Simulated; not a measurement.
# V_Be (site 2) in BeH2 (Ibam), charge −2, part 2 of 2

One charge state (−2) of a vacancy in BeH2 (Ibam), run in a cell of 72 host atoms with 1 Be taken out.

Plane-wave PAW DFT, PBEsol; relaxation and single points of a defect supercell at fixed charge in a uniform background.

So far: Starting point; Geometry, PBEsol.

## Step 3: Single point

Level of this step: plane-wave PAW DFT, PBEsol; single point of a charged defect supercell on the structure relaxed with PBEsol.

Defect states can disperse in a cell of this size, so the energy is taken again at a 2×2×2 shifted mesh, on the relaxed structure. This run also reports how far each state near the gap is spread.

The sampling is now a 2×2×2 shifted mesh.

qm2.point/input.yaml

```yaml
crystal:
  checkpoint: "../qm2.relax.run"
  host: checkpoint
total_charge: -2
basis:
  ecutwfc: 420
  xc_grid: 2
hamiltonian:
  xc: pbesol
kpoints:
  mp_grid: { grid: [2, 2, 2], shift: [0.5, 0.5, 0.5] }
scf:
  occupations: { method: fermi_dirac, width: 0.01 }
  max_iter: 100
output:
  forces: true
  eigenvalues: true
  charged_corrections:
    epsilon: [3.63, 3.74, 3.59]
    static_epsilon: [4.37, 5.16, 5.26]
    defect_position: [0.125, 0.625, 0.875]
  eigenstates: { localisation: true }
  populations: true
checkpoint:
  read: "../qm2.relax.run"
  write: "../qm2.point.run"
  compress: false
  write_wavefunctions: false
  write_every: 100000
```

Started as:

```
$ dft run input.yaml --threads 4 --pin off --max-ram 7536MiB --backend cpu --events-out ev --progress --plain --runs-dir out
```

Numbers of over 12 decimals in the logs are rounded to 6 here.

The log of the run:

```text
[...]
crystal.checkpoint: the structure is that of <dir>, a `relax` run, at its step 17: its result, under pbesol at a charge of -2 e; 71 atoms read, 0 with a starting moment; crystal.structure_sha256 for this input is
[...]
Crystal: 71 atoms, lattice volume = 527.207 Å³
Basis set: ecut = 420 eV, 10305 PW (Γ), exchange–correlation on 160×120×144 points (8 copies of the dense FFT grid, shifted against one another)
Bands: 119, of which v1, the nominal top of the filled ones, is band 48 counted from 1 (47 counted from 0)
Symmetry: 1 space group operations
[...]
k-points: 4 of 8 (time reversal used)
[...]
iter 1 solved again at ethr=1.95e-6 eV; its pass at ethr=3.10e-3 eV (dr2=1.87e-3 eV) is discarded
[...]
SCF iter   5: F=-2825.176927 eV  HF=-2825.176927 eV  |F-HF|=7.59e-9  |Δ(HF+E_count)|=   2.66e-7  Δρ=1.26e-6  dr2=1.21e-8  ethr=1.04e-10  ⟨swp⟩=7.2  Hψ=1452  notcnv=0
SCF 1 converged in 5 iterations: F = -2825.176927 eV  dr2 = 1.21e-8
[...]
SCF converged after 5 iterations
Free energy (F): -2825.176927 eV
[...]
Internal energy: -2825.176927 eV  (E = F + TS)
E sigma→0 (E₀):  -2825.176927 eV
Fermi energy:    2.238502 eV
[...]
--- Forces (eV/Å), atoms counted from 1 ---
  atom   1  Be    -0.00042322     0.01728009     0.02456086
  atom   2  Be     0.00049128     0.01699328     0.00004115
  [... 9 atoms left out ...]
  atom  12  Be     0.00200415     0.04306035    -0.05817901
  [... 6 atoms left out ...]
  atom  19  Be     0.02135707    -0.06135295     0.04444481
  atom  20  Be     0.00823375    -0.02394807    -0.05363506
  [... 6 atoms left out ...]
  atom  27  H     -0.00930087     0.01033697    -0.00250141
  [... 4 atoms left out ...]
  atom  32  H     -0.03219152    -0.00179348    -0.00954720
  [... 3 atoms left out ...]
  atom  36  H      0.02290659    -0.05946787    -0.02987758
  [... 6 atoms left out ...]
  atom  43  H     -0.00129906     0.00354556     0.00345013
  [... 4 atoms left out ...]
  atom  48  H      0.00298992    -0.00147274     0.00400414
  [... 3 atoms left out ...]
  atom  52  H      0.00834678    -0.04283717     0.01318302
  [... 11 atoms left out ...]
  atom  64  H     -0.03300077    -0.04337915     0.04926245
  [... 7 atoms left out ...]
  max |Σ_I F_I| component: 9.83e-6 eV/Å
[...]
F Makov-Payne    = n/a  (the rows are of the electrons' constant alone; dft place-levels tells what screens the charge)
[...]
--- Band table (eV) ---
[...]
[... further k-points left out ...]
--- Löwdin populations: 71 sites ---
  site symbol       q [e]
     0     Be      0.5857
     1     Be      0.5851
  [... 9 atoms left out ...]
    11     Be      0.5754
  [... 6 atoms left out ...]
    18     Be      0.6246
    19     Be      0.6231
  [... 6 atoms left out ...]
    26      H      1.5839
  [... 4 atoms left out ...]
    31      H      1.5867
  [... 3 atoms left out ...]
    35      H      1.5754
  [... 6 atoms left out ...]
    42      H      1.5580
  [... 4 atoms left out ...]
    47      H      1.5876
  [... 3 atoms left out ...]
    51      H      1.5872
  [... 11 atoms left out ...]
    63      H      1.5757
  [... 7 atoms left out ...]
  spilling = 0.064332 (of n_electrons = 96.000000)
```

Run time: 14 s. Hardware: 4 threads of Arm Neoverse V1, shared host; peak memory 1.5 GiB; 53 s of CPU time.

Reading the cycles: dr2 is the Hartree energy of the density residual (eV), the measure of convergence; HF is the Harris–Foulkes estimate of the energy, which meets the free energy F at convergence.

Under PBEsol at a 2×2×2 shifted mesh the largest force component on this structure is 0.09 eV/Å.

From eigenstates.tsv, first k-point; energies on the run's zero. The participation number counts the atoms that a state is spread over, of 71; bands count from 0.

| spin | band | energy (eV) | occupation | participation | largest share on | share |
| --- | --- | --- | --- | --- | --- | --- |
| both | 42 | -1.634 | 2.00 | 35.5 | H31 | 0.09 |
| both | 43 | -1.589 | 2.00 | 44.8 | H68 | 0.06 |
| both | 44 | -0.774 | 2.00 | 14.8 | H32 | 0.17 |
| both | 45 | -0.289 | 2.00 | 14.9 | H36 | 0.14 |
| both | 46 | 0.039 | 2.00 | 10.7 | H32 | 0.22 |
| both | 47 | 0.208 | 2.00 | 12.6 | H32 | 0.18 |
| both | 48 | 4.374 | 0.00 | 61.9 | H42 | 0.03 |
| both | 49 | 4.400 | 0.00 | 60.6 | H63 | 0.03 |
| both | 50 | 4.495 | 0.00 | 62.7 | H56 | 0.03 |
| both | 51 | 4.659 | 0.00 | 57.5 | H51 | 0.03 |
| both | 52 | 4.714 | 0.00 | 58.2 | H42 | 0.03 |

Under PBEsol at the first k-point of a 2×2×2 shifted mesh, the highest filled state is spread over 13 of 71 atoms, and the lowest empty one, 4.17 eV above it, is spread over 62 of 71 atoms.

Löwdin populations of the atoms near the centre, and their excess over far atoms of the same element, which can also hold differences between inequivalent host sites (the log counts sites from 0):

| atom | distance from the centre (Å) | electrons | excess |
| --- | --- | --- | --- |
| H32 | 1.47 | 1.587 | -0.010 |
| H27 | 1.52 | 1.584 | -0.013 |
| H64 | 2.26 | 1.576 | -0.021 |
| H36 | 2.27 | 1.575 | -0.021 |
| Be20 | 2.46 | 0.623 | 0.041 |
| Be19 | 2.46 | 0.625 | 0.043 |
| H48 | 2.53 | 1.588 | -0.009 |
| H52 | 2.54 | 1.587 | -0.010 |

## Step 4: One more run at this charge

The same structure is run with another model, to see what that does to the forces and levels; the change is named below.

qm2.try0/input.yaml

```yaml
crystal:
  lattice:
    - [0.0, 8.75735955, 7.53777216]
    - [3.99332615, 0.0, 7.53777216]
    - [3.99332615, 8.75735955, 0.0]
  atoms:
    - { symbol: Be, position: [0.12142869, 0.62605458, 0.3700423] }
    - { symbol: Be, position: [0.37392136, 0.87915636, 0.61099024] }
[... 6 atom lines left out ...]
    - { symbol: Be, position: [0.29298515, 0.72985914, 0.8872486] }
[... 2 atom lines left out ...]
    - { symbol: Be, position: [0.13754061, 0.34143689, 0.04217506] }
[... 6 atom lines left out ...]
    - { symbol: Be, position: [0.84527998, 0.65507717, 0.98507197] }
    - { symbol: Be, position: [0.23467015, 0.76590563, 0.59665397] }
[... 6 atom lines left out ...]
    - { symbol: H, position: [0.89902669, 0.73086154, 1.02637492] }
[... 4 atom lines left out ...]
    - { symbol: H, position: [0.27253888, 0.59949574, 0.65738639] }
[... 3 atom lines left out ...]
    - { symbol: H, position: [0.11576421, 0.75816637, 1.06796689] }
[... 6 atom lines left out ...]
    - { symbol: H, position: [0.97566251, 0.53125891, 0.20656559] }
[... 1 atom line left out ...]
    - { symbol: H, position: [0.45879141, 0.5380356, 0.72360158] }
[... 2 atom lines left out ...]
    - { symbol: H, position: [0.02917554, 0.49106219, 0.78622061] }
[... 3 atom lines left out ...]
    - { symbol: H, position: [0.03579521, 0.94567419, 0.78018415] }
[... 11 atom lines left out ...]
    - { symbol: H, position: [0.31773869, 0.30930476, 0.86374551] }
[... 6 atom lines left out ...]
    - { symbol: H, position: [0.83415781, 0.00939278, 0.74713817] }
  host:
    repeats: [1, 1, 1]
    atoms:
      - { symbol: Be, position: [0.125, 0.625, 0.375] }
      - { symbol: Be, position: [0.375, 0.875, 0.625] }
      # ... 70 more atoms of the perfect host
total_charge: -2
basis:
  ecutwfc: 420
  xc_grid: 2
hamiltonian:
  xc: rpbe
  dispersion: d4
kpoints:
  mp_grid: { grid: [1, 1, 1], shift: [0.25, 0.25, 0.25] }
scf:
  occupations: { method: methfessel_paxton, width: 0.3 }
  max_iter: 100
output:
  forces: true
  eigenvalues: true
  charged_corrections:
    epsilon: [3.63, 3.74, 3.59]
    static_epsilon: [4.37, 5.16, 5.26]
    defect_position: [0.125, 0.625, 0.875]
```

The log of the run:

```text
[...]
Crystal: 71 atoms, lattice volume = 527.207 Å³
Basis set: ecut = 420 eV, 10305 PW (Γ), exchange–correlation on 160×120×144 points (8 copies of the dense FFT grid, shifted against one another)
Bands: 119, of which v1, the nominal top of the filled ones, is band 48 counted from 1 (47 counted from 0)
Symmetry: 1 space group operations
[...]
k-points: 1
[...]
SCF iter   1: F=—  HF=-2931.363506 eV  |F-HF|=—  |Δ(HF+E_count)|=         —  Δρ=6.86e-3  dr2=7.98e-1  ethr=1.77e-3  ⟨swp⟩=9.0  Hψ=757  notcnv=0
[...]
SCF iter   3: F=—  HF=-2931.086794 eV  |F-HF|=—  |Δ(HF+E_count)|=   4.19e-2  S|Δr|=    0.00e0  Δρ=1.13e-3  dr2=5.95e-3  ethr=1.60e-4  ⟨swp⟩=3.0  Hψ=87  notcnv=0
automatic band count: iteration 3 solves 66 bands in place of 119: the levels show a gap, and the empty bands left out lie too high to hold charge; the band table lists the bands solved (type scf.n_extra_bands for more)
SCF iter   4: F=—  HF=-2931.089447 eV  |F-HF|=—  |Δ(HF+E_count)|=   2.65e-3  S|Δr|=    0.00e0  Δρ=1.37e-4  dr2=1.69e-4  ethr=6.20e-6  ⟨swp⟩=2.0  Hψ=119  notcnv=0
[...]
SCF iter   7: F=-2931.089725 eV  HF=-2931.089725 eV  |F-HF|=4.12e-8  |Δ(HF+E_count)|=   1.63e-6  S|Δr|=    0.00e0  Δρ=1.67e-6  dr2=1.79e-8  ethr=1.04e-10  ⟨swp⟩=13.0  Hψ=348  notcnv=0
WARN: dispersion: an atom stands within reach of a switch of its C6 between two reference coordination numbers of its element: through that C6 alone, e_disp changes by 0.025 eV or more while the distances to its neighbours run over a stretch of 0.05 Å that [...]
SCF 1 converged in 7 iterations: F = -2931.089725 eV  dr2 = 1.79e-8
[...]
SCF converged after 7 iterations
Stability not checked: this state was not tested for a lower state beside it, because cold or Methfessel-Paxton smearing, or corrected tetrahedra, fill the levels in a way that the test cannot read (fill_not_monotonic; see scf.lower_state_search)
Free energy (F): -2931.089725 eV
[...]
Internal energy: -2931.089725 eV  (E = F + TS)
E sigma→0 (E₀):  -2931.089725 eV
Fermi energy:    2.493689 eV
Step filling:    the computed levels leave a gap of 4.4722 eV = 14.9 smearing widths at the electron count; [...]
[...]
--- Forces (eV/Å), atoms counted from 1 ---
  atom   1  Be     0.00812729    -0.03639748     0.02051479
  atom   2  Be     0.01779670    -0.04944915    -0.01847415
  [... 9 atoms left out ...]
  atom  12  Be    -0.11900925    -0.01671903     0.07711803
  [... 6 atoms left out ...]
  atom  19  Be     0.07803164     0.14649971     0.17994565
  atom  20  Be    -0.07016077     0.16077763    -0.19588225
  [... 6 atoms left out ...]
  atom  27  H     -0.08589193    -0.17074684    -0.21310544
  [... 4 atoms left out ...]
  atom  32  H      0.06166076    -0.16827580     0.19941573
  [... 3 atoms left out ...]
  atom  36  H     -0.13613367     0.00448511     0.13015181
  [... 6 atoms left out ...]
  atom  43  H     -0.09552194     0.16000143    -0.08384432
  [... 4 atoms left out ...]
  atom  48  H      0.01600733    -0.18066251    -0.05997693
  [... 3 atoms left out ...]
  atom  52  H     -0.00657292    -0.18430303     0.06297398
  [... 11 atoms left out ...]
  atom  64  H      0.12929542     0.02307048    -0.12498081
  [... 7 atoms left out ...]
  max |Σ_I F_I| component: 7.01e-5 eV/Å
[...]
--- Band table (eV) ---
[...]
```

Run time: 6.3 s. Hardware: 4 threads; peak memory 0.73 GiB; 24 s of CPU time.

The run converged with other settings, drawn as a test and not checked for convergence; the results below rest on the first set.

What was changed: hamiltonian.xc = "rpbe" (was "pbesol"), hamiltonian.dispersion = "d4", scf.occupations.method = "methfessel_paxton" (was "fixed") and scf.occupations.width = 0.3.

## Step 5: Summary of results

* charge: −2
* total moment: none, the run has no spin polarisation
* energy gained in the first finished relaxation of this state as set up: 1.61 eV, from the randomly displaced start
* largest displacement from the ideal sites: 0.92 Å
* atoms nearest to the centre: H 1.47, H 1.52, H 2.26, H 2.27, Be 2.46, Be 2.46 Å
* highest filled state at the first k-point: spread over 13 of 71 atoms
* lowest empty state at the first k-point: 4.17 eV above it, spread over 62 of 71 atoms

In words: At charge −2 the cell relaxes by 1.61 eV from its start (a figure that depends in part on that start) in its first finished relaxation; after the last one (PBEsol) atoms stand up to 0.92 Å from the ideal sites; at the first k-point the highest filled state is spread over 13 of 71 atoms and the lowest empty one lies 4.17 eV above it. The energy fell by 1.609 eV from the randomly displaced start; against the sites as typed, H36 ends farthest off, by 0.92 Å, once the mean shift is taken out. What this leaves open: the images are only 8.0 Å apart; PBEsol makes the gap too small and tends to spread out bound carriers.

[Logs are printed without paths, hosts, clocks, repeated set-up lines and the standing remarks that a program may print on its own settings, such as how far it seeks lower states.]

[Hosts, paths, dates, database ids (printed as entryN), source tags and the programs' standing remarks are cut or masked in the printed files.]

[A defect's name tells the site on which it was built; relaxed atoms can leave that site.]

[For some hosts the program warned that the k-mesh of the response run may be too coarse for force constants and the static dielectric constant; such warnings are not shown here.]
